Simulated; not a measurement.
# Pt_Si (0) in a 126-atom cell of Si3N4 (P6_3/m)

Aim: the structure, spin and electronic states of Pt_Si in Si3N4 (P6_3/m) with charge 0. The model is a cell of 126 host atoms with 1 Si taken out and 1 Pt put in.

Calculated with an electronic-structure code; plane-wave PAW DFT, PBEsol; relaxation and single points of a defect supercell.

### 1. Starting point

The cell holds 126 atoms: 53 Si, 72 N and 1 Pt. Its edges and angles: a = 13.206 Å, b = 13.206 Å, c = 8.731 Å, α = 90.0°, β = 90.0°, γ = 120.0°. It derives from Si3N4 (space group P6_3/m). Nearest the centre at fractional (0.353, 0.473, 0.583): Pt44 at 0.00 Å, N62 at 1.73 Å, N113 at 1.74 Å, N71 at 1.74 Å, N67 at 1.74 Å, Si86 at 2.91 Å, Si2 at 2.91 Å, Si56 at 3.00 Å.

The host's dielectric constants go in as inputs: (4.29, 4.29, 4.37) for the electrons alone, (8.29, 8.29, 8.25) with the ions, from a response run on this crystal (DFPT, PBEsol) at that run's own cell.

The cell's shortest repeat is 8.7 Å.

### 2. Relaxation, PBEsol

Random displacements of about 0.05 Å break the site symmetry at the start, so that the relaxation can reach a distorted minimum if there is one. Forces are taken at one point at (¼, ¼, ¼).

The input, q0.relax/input.yaml:

```yaml
crystal:
  lattice:
    - [11.43668588, 6.60297367, 0.0]
    - [-11.43668588, 6.60297367, 0.0]
    - [0.0, 0.0, 2.91025578]
  atoms:
    - { symbol: Si, position: [0.01950046, 0.80655545, 0.75] }
    - { symbol: Si, position: [0.3528338, 0.47322211, 0.75] }
    - { symbol: Si, position: [0.68616713, 0.13988878, 0.75] }
    - { symbol: Si, position: [0.21294502, 0.01950046, 0.25] }
    - { symbol: Si, position: [0.54627835, 0.68616713, 0.25] }
    - { symbol: Si, position: [0.87961168, 0.3528338, 0.25] }
    - { symbol: Si, position: [0.13988878, 0.45372165, 0.25] }
    - { symbol: Si, position: [0.47322211, 0.12038832, 0.25] }
    - { symbol: Si, position: [0.80655545, 0.78705498, 0.25] }
    - { symbol: Si, position: [0.19344455, 0.21294502, 0.75] }
    - { symbol: Si, position: [0.52677789, 0.87961168, 0.75] }
    - { symbol: Si, position: [0.86011122, 0.54627835, 0.75] }
    - { symbol: Si, position: [0.12038832, 0.6471662, 0.75] }
    - { symbol: Si, position: [0.45372165, 0.31383287, 0.75] }
    - { symbol: Si, position: [0.78705498, 0.98049954, 0.75] }
    - { symbol: Si, position: [0.31383287, 0.86011122, 0.25] }
    - { symbol: Si, position: [0.6471662, 0.52677789, 0.25] }
    - { symbol: Si, position: [0.98049954, 0.19344455, 0.25] }
    - { symbol: "N", position: [0.0, 0.66666667, 0.75] }
    - { symbol: "N", position: [0.33333333, 0.33333333, 0.75] }
    - { symbol: "N", position: [0.66666667, 0.0, 0.75] }
    - { symbol: "N", position: [0.0, 0.33333333, 0.25] }
    - { symbol: "N", position: [0.33333333, 0.0, 0.25] }
    - { symbol: "N", position: [0.66666667, 0.66666667, 0.25] }
    - { symbol: "N", position: [0.21345843, 0.45653274, 0.75] }
    - { symbol: "N", position: [0.54679176, 0.12319941, 0.75] }
    - { symbol: "N", position: [0.8801251, 0.78986608, 0.75] }
    - { symbol: "N", position: [0.09025902, 0.8801251, 0.25] }
    - { symbol: "N", position: [0.42359235, 0.54679176, 0.25] }
    - { symbol: "N", position: [0.75692569, 0.21345843, 0.25] }
    - { symbol: "N", position: [0.12319941, 0.57640765, 0.25] }
    - { symbol: "N", position: [0.45653274, 0.24307431, 0.25] }
    - { symbol: "N", position: [0.78986608, 0.90974098, 0.25] }
    - { symbol: "N", position: [0.21013392, 0.09025902, 0.75] }
    - { symbol: "N", position: [0.54346726, 0.75692569, 0.75] }
    - { symbol: "N", position: [0.87680059, 0.42359235, 0.75] }
    - { symbol: "N", position: [0.1198749, 0.21013392, 0.25] }
    - { symbol: "N", position: [0.45320824, 0.87680059, 0.25] }
    - { symbol: "N", position: [0.78654157, 0.54346726, 0.25] }
    - { symbol: "N", position: [0.24307431, 0.78654157, 0.75] }
    - { symbol: "N", position: [0.57640765, 0.45320824, 0.75] }
    - { symbol: "N", position: [0.90974098, 0.1198749, 0.75] }
  supercell: [1, 1, 3]
  defects: [{ substitution: { at: 43, symbol: Pt } }]
basis:
  ecutwfc: 420
  xc_grid: 2
hamiltonian:
  xc: pbesol
  pseudopotentials: { kind: paw, paw: { folder: soft_1 }, xc_functional: pbe }
kpoints:
  mp_grid: { grid: [1, 1, 1], shift: [0.25, 0.25, 0.25] }
scf:
  occupations: { method: fixed }
  max_iter: 80
output:
  forces: true
  charged_corrections: { epsilon: [4.29, 4.29, 4.37], static_epsilon: [8.29, 8.29, 8.25] }
relax:
  f_tol: 0.02
  max_steps: 80
  random_displacement: { amplitude: 0.05, seed: 7480 }
checkpoint:
  write: "../q0.relax.run"
  compress: false
  write_wavefunctions: true
  write_every: 100000
```

Command:

```
$ dft run input.yaml --threads 4 --pin off --max-ram 15073MiB --backend cpu --events-out ev --progress --plain --runs-dir out
```

Numbers of over 12 decimals in the logs are rounded to 6 here.

The program printed:

```text
[... repeated set-up lines and file paths are left out, and long positions are rounded to six places ...]
Engine: dft, aarch64-unknown-linux-gnu
Pseudopotentials: kind: paw
Pseudopotential: Si, paw, valence charge 4, recommended cutoff 420 eV (normal), soft_1/Si.paw
Pseudopotential: N, paw, valence charge 5, recommended cutoff 420 eV (normal), soft_1/N.paw
Pseudopotential: Pt, paw, valence charge 18, recommended cutoff 420 eV (normal), soft_1/Pt.paw
Functional definition: PBEsol
  exchange = pbesol_x
  correlation = pbesol_c
Crystal: 126 atoms, lattice volume = 1318.628 Å³
Basis set: ecut = 420 eV, 25805 PW (Γ), exchange–correlation on 180×180×120 points (8 copies of the dense FFT grid, shifted against one another)
Bands: 421, of which v1, the nominal top of the filled ones, is band 295 counted from 1 (294 counted from 0)
Symmetry: 1 space group operations
k-points: 1
Non-local potential: Si, projectors of the file, l = 0: 2, l = 1: 2, l = 2: 1
Non-local potential: N, projectors of the file, l = 0: 2, l = 1: 2, l = 2: 1
Non-local potential: Pt, projectors of the file, l = 0: 3, l = 1: 2, l = 2: 2, l = 3: 1
PAW form: soft (Blöchl's): semilocal exchange-correlation on the pseudo side does not see the compensation charge
PAW frozen core: Si, regenerated for the run's functional, and the local potential with it (the file was generated under x = pbe(κ = 0.804, μ = 0.219515), c = pbe(β = 0.066725))
PAW frozen core: N, regenerated for the run's functional, and the local potential with it (the file was generated under x = pbe(κ = 0.804, μ = 0.219515), c = pbe(β = 0.066725))
PAW frozen core: Pt, regenerated for the run's functional, and the local potential with it (the file was generated under x = pbe(κ = 0.804, μ = 0.219515), c = pbe(β = 0.066725))
PAW one-centre angular grid: Si, 110 points (default); XC on 64 Gauss nodes
PAW one-centre angular grid: N, 110 points (default); XC on 64 Gauss nodes
PAW one-centre angular grid: Pt, 590 points (default); XC on 64 Gauss nodes
Initial density: superposition of atomic densities (chi_scale 0.1, normalization cell, long waves kept (reshape's long-wave potential 0.10 eV rms))
Initial wavefunctions: pseudopotential atomic-orbital guess
Functional: x = pbesol(κ = 0.804, μ = 0.123457), c = pbesol(β = 0.046)
SCF iter   1: F=—  HF=-72807.500274 eV  |F-HF|=—  |Δ(HF+E_count)|=         —  Δρ=1.49e-1  dr2=3.08e2  ethr=3.10e-3  ⟨swp⟩=6.0  Hψ=1664  notcnv=0  defer=124
preconditioner: auto → Resta (q_TF=auto, 2.386 Å⁻¹)  ε∞=3.6  [insulator: Δε(μ)=0.123 eV  Ē_g=15.264 eV  n_scr=282 (ndim 8)  ℏωp=24.7 eV  f_vac=0.011  ε∞_Penn≈3.6]
SCF iter   2: F=—  HF=-72715.142367 eV  |F-HF|=—  |Δ(HF+E_count)|=    9.24e1  Δρ=5.07e-2  dr2=2.02e1  ethr=3.10e-3  ⟨swp⟩=4.0  Hψ=951  notcnv=0  defer=124
SCF iter   3: F=—  HF=-72711.876129 eV  |F-HF|=—  |Δ(HF+E_count)|=    3.27e0  Δρ=2.77e-2  dr2=6.79e0  ethr=3.10e-3  ⟨swp⟩=3.0  Hψ=727  notcnv=0  defer=124
SCF iter   4: F=—  HF=-72711.526470 eV  |F-HF|=—  |Δ(HF+E_count)|=   3.50e-1  Δρ=1.89e-2  dr2=4.84e0  ethr=1.15e-3  ⟨swp⟩=3.0  Hψ=727  notcnv=0  defer=124
SCF iter   5: F=—  HF=-72710.729113 eV  |F-HF|=—  |Δ(HF+E_count)|=   7.97e-1  Δρ=6.34e-3  dr2=3.86e-1  ethr=8.21e-4  ⟨swp⟩=3.0  Hψ=581  notcnv=0  defer=124
SCF iter   6: F=—  HF=-72710.823250 eV  |F-HF|=—  |Δ(HF+E_count)|=   9.41e-2  Δρ=1.19e-2  dr2=1.25e0  ethr=6.54e-5  ⟨swp⟩=3.0  Hψ=728  notcnv=0  defer=124
SCF iter   7: F=—  HF=-72710.725602 eV  |F-HF|=—  |Δ(HF+E_count)|=   9.76e-2  Δρ=3.60e-3  dr2=1.17e-1  ethr=6.54e-5  ⟨swp⟩=3.0  Hψ=596  notcnv=0  defer=124
SCF iter   8: F=—  HF=-72710.737577 eV  |F-HF|=—  |Δ(HF+E_count)|=   1.20e-2  Δρ=4.19e-3  dr2=1.41e-1  ethr=1.99e-5  ⟨swp⟩=3.0  Hψ=305  notcnv=0  defer=124
SCF iter   9: F=—  HF=-72710.738344 eV  |F-HF|=—  |Δ(HF+E_count)|=   7.67e-4  Δρ=1.95e-3  dr2=3.45e-2  ethr=1.99e-5  ⟨swp⟩=2.0  Hψ=302  notcnv=0  defer=123
SCF iter  10: F=—  HF=-72710.739177 eV  |F-HF|=—  |Δ(HF+E_count)|=   8.33e-4  Δρ=1.49e-3  dr2=1.86e-2  ethr=5.84e-6  ⟨swp⟩=2.0  Hψ=302  notcnv=0  defer=123
SCF iter  11: F=—  HF=-72710.739272 eV  |F-HF|=—  |Δ(HF+E_count)|=   9.51e-5  Δρ=8.75e-4  dr2=6.51e-3  ethr=3.16e-6  ⟨swp⟩=1.0  Hψ=300  notcnv=0  defer=122
SCF iter  12: F=—  HF=-72710.739072 eV  |F-HF|=—  |Δ(HF+E_count)|=   2.00e-4  Δρ=1.22e-4  dr2=1.96e-4  ethr=1.10e-6  ⟨swp⟩=1.0  Hψ=421  notcnv=0  defer=122
SCF iter  13: F=—  HF=-72710.739250 eV  |F-HF|=—  |Δ(HF+E_count)|=   1.77e-4  Δρ=1.83e-4  dr2=3.18e-4  ethr=3.32e-8  ⟨swp⟩=2.0  Hψ=592  notcnv=0  defer=122
SCF iter  14: F=—  HF=-72710.739268 eV  |F-HF|=—  |Δ(HF+E_count)|=   1.82e-5  Δρ=5.52e-5  dr2=2.66e-5  ethr=3.32e-8  ⟨swp⟩=2.0  Hψ=357  notcnv=0  defer=122
SCF iter  15: F=-72710.739270 eV  HF=-72710.739271 eV  |F-HF|=7.29e-7  |Δ(HF+E_count)|=   2.78e-6  Δρ=1.67e-5  dr2=2.69e-6  ethr=1.69e-9  ⟨swp⟩=4.0  Hψ=1014  notcnv=0
SCF 1 converged in 15 iterations: F = -72710.739270 eV  dr2 = 2.69e-6
  greatest PAW one-centre occupation: 1.000 electrons in one spin orbital (limit 2), on the Pt atom at site 43 (counted from 0), in its partial waves of l = 0
relax step   1: F+E_penalty+E_count = -72710.73926983 eV  Δ(F+E_penalty+E_count) = +0.000e0 eV  max|allowed force component| = 8.375e0 eV/Å  Δτ_max = 0.0000 Å  (15 SCF iters, dr2 threshold 1.00e-5 eV, accepted)
[... the SCF cycles and remarks between the steps are left out from here to the last step ...]
relax step   2: F+E_penalty+E_count = -72716.86868734 eV  Δ(F+E_penalty+E_count) = -6.129e0 eV  max|allowed force component| = 2.821e0 eV/Å  Δτ_max = 0.1525 Å  (11 SCF iters, dr2 threshold 1.00e-4 eV, accepted)
relax step   3: F+E_penalty+E_count = -72719.25492648 eV  Δ(F+E_penalty+E_count) = -2.386e0 eV  max|allowed force component| = 1.559e0 eV/Å  Δτ_max = 0.2000 Å  (8 SCF iters, dr2 threshold 1.00e-4 eV, accepted)
relax step   4: F+E_penalty+E_count = -72719.64125570 eV  Δ(F+E_penalty+E_count) = -3.863e-1 eV  max|allowed force component| = 6.378e-1 eV/Å  Δτ_max = 0.2000 Å  (6 SCF iters, dr2 threshold 1.00e-4 eV, accepted)
relax step   5: F+E_penalty+E_count = -72719.77254904 eV  Δ(F+E_penalty+E_count) = -1.313e-1 eV  max|allowed force component| = 2.941e-1 eV/Å  Δτ_max = 0.0600 Å  (6 SCF iters, dr2 threshold 6.81e-5 eV, accepted)
relax step   6: F+E_penalty+E_count = -72719.77040423 eV  Δ(F+E_penalty+E_count) = +2.145e-3 eV  max|allowed force component| = 8.737e-1 eV/Å  Δτ_max = 0.2000 Å  (7 SCF iters, dr2 threshold 1.45e-5 eV, rejected (line search))
relax step   7: F+E_penalty+E_count = -72719.84915249 eV  Δ(F+E_penalty+E_count) = -7.660e-2 eV  max|allowed force component| = 2.534e-1 eV/Å  Δτ_max = 0.0974 Å  (9 SCF iters, accepted)
relax step   8: F+E_penalty+E_count = -72719.84694698 eV  Δ(F+E_penalty+E_count) = +2.206e-3 eV  max|allowed force component| = 5.764e-1 eV/Å  Δτ_max = 0.0185 Å  (5 SCF iters, dr2 threshold 1.37e-5 eV, rejected (line search))
relax step   9: F+E_penalty+E_count = -72719.85351061 eV  Δ(F+E_penalty+E_count) = -4.358e-3 eV  max|allowed force component| = 7.190e-2 eV/Å  Δτ_max = 0.0088 Å  (8 SCF iters, accepted)
relax step  10: F+E_penalty+E_count = -72719.85545102 eV  Δ(F+E_penalty+E_count) = -1.940e-3 eV  max|allowed force component| = 3.519e-2 eV/Å  Δτ_max = 0.0272 Å  (7 SCF iters, dr2 threshold 4.16e-7 eV, accepted)
SCF iter   1: F=—  HF=-72719.856868 eV  |F-HF|=—  |Δ(HF+E_count)|=         —  Δρ=3.82e-4  dr2=1.07e-3  ethr=2.05e-6  ⟨swp⟩=5.0  Hψ=805  notcnv=0  defer=124
SCF iter   2: F=—  HF=-72719.856610 eV  |F-HF|=—  |Δ(HF+E_count)|=   2.58e-4  Δρ=1.92e-4  dr2=2.68e-4  ethr=1.82e-7  ⟨swp⟩=2.0  Hψ=491  notcnv=0  defer=124
SCF iter   3: F=—  HF=-72719.856538 eV  |F-HF|=—  |Δ(HF+E_count)|=   7.19e-5  Δρ=8.75e-5  dr2=1.03e-4  ethr=4.54e-8  ⟨swp⟩=2.0  Hψ=595  notcnv=0  defer=120
SCF iter   4: F=—  HF=-72719.856547 eV  |F-HF|=—  |Δ(HF+E_count)|=   9.16e-6  Δρ=1.62e-5  dr2=2.00e-6  ethr=1.75e-8  ⟨swp⟩=2.0  Hψ=524  notcnv=0  defer=120
SCF iter   5: F=—  HF=-72719.855740 eV  |F-HF|=—  |Δ(HF+E_count)|=   8.07e-4  Δρ=6.73e-6  dr2=7.35e-7  ethr=3.40e-10  ⟨swp⟩=2.0  Hψ=595  notcnv=0  defer=120
SCF iter   6: F=—  HF=-72719.855740 eV  |F-HF|=—  |Δ(HF+E_count)|=   2.97e-8  Δρ=2.81e-6  dr2=1.23e-7  ethr=1.25e-10  ⟨swp⟩=2.0  Hψ=595  notcnv=0  defer=120
SCF iter   7: F=-72719.855740 eV  HF=-72719.855740 eV  |F-HF|=4.57e-9  |Δ(HF+E_count)|=   5.75e-9  Δρ=1.06e-6  dr2=1.64e-8  ethr=1.69e-11  ⟨swp⟩=4.0  Hψ=1182  notcnv=0
SCF 11 converged in 7 iterations: F = -72719.855740 eV  dr2 = 1.64e-8
relax step  11: F+E_penalty+E_count = -72719.85574038 eV  Δ(F+E_penalty+E_count) = -2.894e-4 eV  max|allowed force component| = 1.559e-2 eV/Å  Δτ_max = 0.0054 Å  (7 SCF iters, accepted)
NSCF: frozen V_eff on 1 k-points
the band table was solved once a step of the walk had ended and its energy, with any forces and stress, was formed, with the checks that follow a solve (2178 applications of the Hamiltonian). They found nothing against the state; [...]
SCF converged after 7 iterations
Free energy (F): -72719.855740 eV
Harris-Foulkes:  -72719.855740 eV  (|F-HF|=4.57e-9)
Internal energy: -72719.855740 eV  (E = F + TS)
E sigma→0 (E₀):  -72719.855740 eV
Fermi energy:    8.873630 eV
--- Per-component energies (eV) ---
  E_band       = 160.222716
  E_kinetic    = 12499.584922
  E_local      = -21636.245723  (includes V_loc(G=0)·N_el)
  E_nonlocal   = 3860.561224
  E_hartree    = 7851.582686
  E_xc         = -7546.955118
  E_vxc        = -8351.820169  (∫ρ·V_xc dr)
  E_paw        = -44642.084539  (= ΣΔE_a)
  E_vpaw       = -1915.089885  (= ΣTr[D̂ρ^β])
  E_aug_tail   = 0.065438  (compensation charges beyond the density's cutoff)
  E_ewald      = -23110.347493
  E_core_change = 3.982863  (= ΣΔE_core)
  E_smearing   = -0.000000  (= −TS)
  E_closure    = 0.000000  (closes the sum)
  Σ components = -72719.855740   (vs F -72719.855740, Δ=0.00e0)
--- Forces (eV/Å), atoms counted from 1 ---
  atom   1  Si    -0.00177856    -0.00100346     0.00074199
  atom   2  Si    -0.00200277    -0.00007739    -0.00570736
  [... 41 atoms left out ...]
  atom  44  Pt    -0.00189070    -0.01289974    -0.00076007
  [... 2 atoms left out ...]
  atom  47  Si    -0.00027911     0.00541119    -0.00384153
  [... 4 atoms left out ...]
  atom  52  Si    -0.00323167    -0.00924642     0.00088550
  [... 3 atoms left out ...]
  atom  56  Si    -0.01207457     0.00540364     0.00143866
  [... 5 atoms left out ...]
  atom  62  N      0.01559160     0.00406485     0.00300792
  [... 4 atoms left out ...]
  atom  67  N      0.00203081     0.00437318     0.00108745
  [... 3 atoms left out ...]
  atom  71  N      0.00383248    -0.00333898     0.00647316
  [... 14 atoms left out ...]
  atom  86  Si    -0.00069673    -0.00187809     0.00278657
  [... 26 atoms left out ...]
  atom 113  N      0.00447460     0.00072613    -0.00468858
  [... 13 atoms left out ...]
  max |Σ_I F_I| component: 3.36e-5 eV/Å
--- Band table (eV) ---
  k-point 0: bands = ["-90.7969", "-45.2168", "-44.8197", "-44.6947", [... 413 left out ...] "17.2690", "17.2788", "17.3344", "17.3445"]
--- Relaxed structure (11 steps of the walk, 9 accepted, 0 SCFs on fresh bases) ---
  F+E_penalty+E_count = -72719.85574038 eV   max|allowed force component| = 1.559e-2 eV/Å
  atoms:
    - { symbol: Si, position: [0.018790, 0.803704, 0.248651] }
    - { symbol: Si, position: [0.354081, 0.480090, 0.251051] }
    [... 41 atoms left out ...]
    - { symbol: Pt, position: [0.375546, 0.459426, 0.583413] }
    [... 2 atoms left out ...]
    - { symbol: Si, position: [0.552354, 0.697635, 0.415299] }
    [... 4 atoms left out ...]
    - { symbol: Si, position: [0.177462, 0.193744, 0.583023] }
    [... 3 atoms left out ...]
    - { symbol: Si, position: [0.453389, 0.302399, 0.583002] }
    [... 5 atoms left out ...]
    - { symbol: N, position: [0.321718, 0.298858, 0.582674] }
    [... 4 atoms left out ...]
    - { symbol: N, position: [0.212007, 0.442722, 0.583255] }
    [... 3 atoms left out ...]
    - { symbol: N, position: [0.423829, 0.571081, 0.404724] }
    [... 14 atoms left out ...]
    - { symbol: Si, position: [0.354097, 0.480213, 0.915446] }
    [... 26 atoms left out ...]
    - { symbol: N, position: [0.423734, 0.571329, 0.761865] }
    [... 13 atoms left out ...]
```

Elapsed: 6.1 min, on 4 threads of Arm Neoverse V1, shared host; peak memory 3.2 GiB; 23 min of CPU time.

Relaxation path:

```csv
step,energy less that of the first step (eV),largest force component (eV/Å)
1,0.0000,8.3752
2,-6.1294,2.8211
3,-8.5157,1.5590
4,-8.9020,0.6378
5,-9.0333,0.2941
6,-9.0311,0.8737
7,-9.1099,0.2535
8,-9.1077,0.5764
9,-9.1142,0.0719
10,-9.1162,0.0352
11,-9.1165,0.0156
```

Relaxation steps 6, 8 were tried and not accepted.

The atoms that moved most (Å, from the sites as typed, ahead of the random displacement, the mean shift of all atoms taken out):

```csv
atom,dx,dy,dz,length
Pt44,0.418,0.058,0.002,0.422
N62,0.262,-0.306,-0.004,0.402
N113,-0.279,0.162,0.105,0.339
N71,-0.275,0.161,-0.103,0.335
N83,-0.254,-0.110,0.000,0.277
Si52,0.037,-0.234,-0.001,0.237
N76,0.032,-0.192,0.000,0.195
N67,0.141,-0.102,0.001,0.174
```

The largest force component ends at 0.0156 eV/Å, within the tolerance of 0.02 eV/Å. The energy fell by 9.12 eV, counted from the randomly displaced start.

Neighbours of Pt44 at the end:

```csv
atom,distance (Å)
N62,1.869
N71,2.019
N113,2.019
N67,2.058
N83,2.419
Si56,2.737
Si86,2.939
Si2,2.942
```

(Continued in part 2 of 2.)

[Logs are printed without paths, hosts, clocks, repeated set-up lines and the standing remarks that a program may print on its own settings, such as how far it seeks lower states.]

[Hosts, paths, dates, database ids (printed as entryN), source tags and the programs' standing remarks are cut or masked in the printed files.]

[A defect's name tells the site on which it was built; relaxed atoms can leave that site.]

[For some hosts the program warned that the k-mesh of the response run may be too coarse for force constants and the static dielectric constant; such warnings are not shown here.]
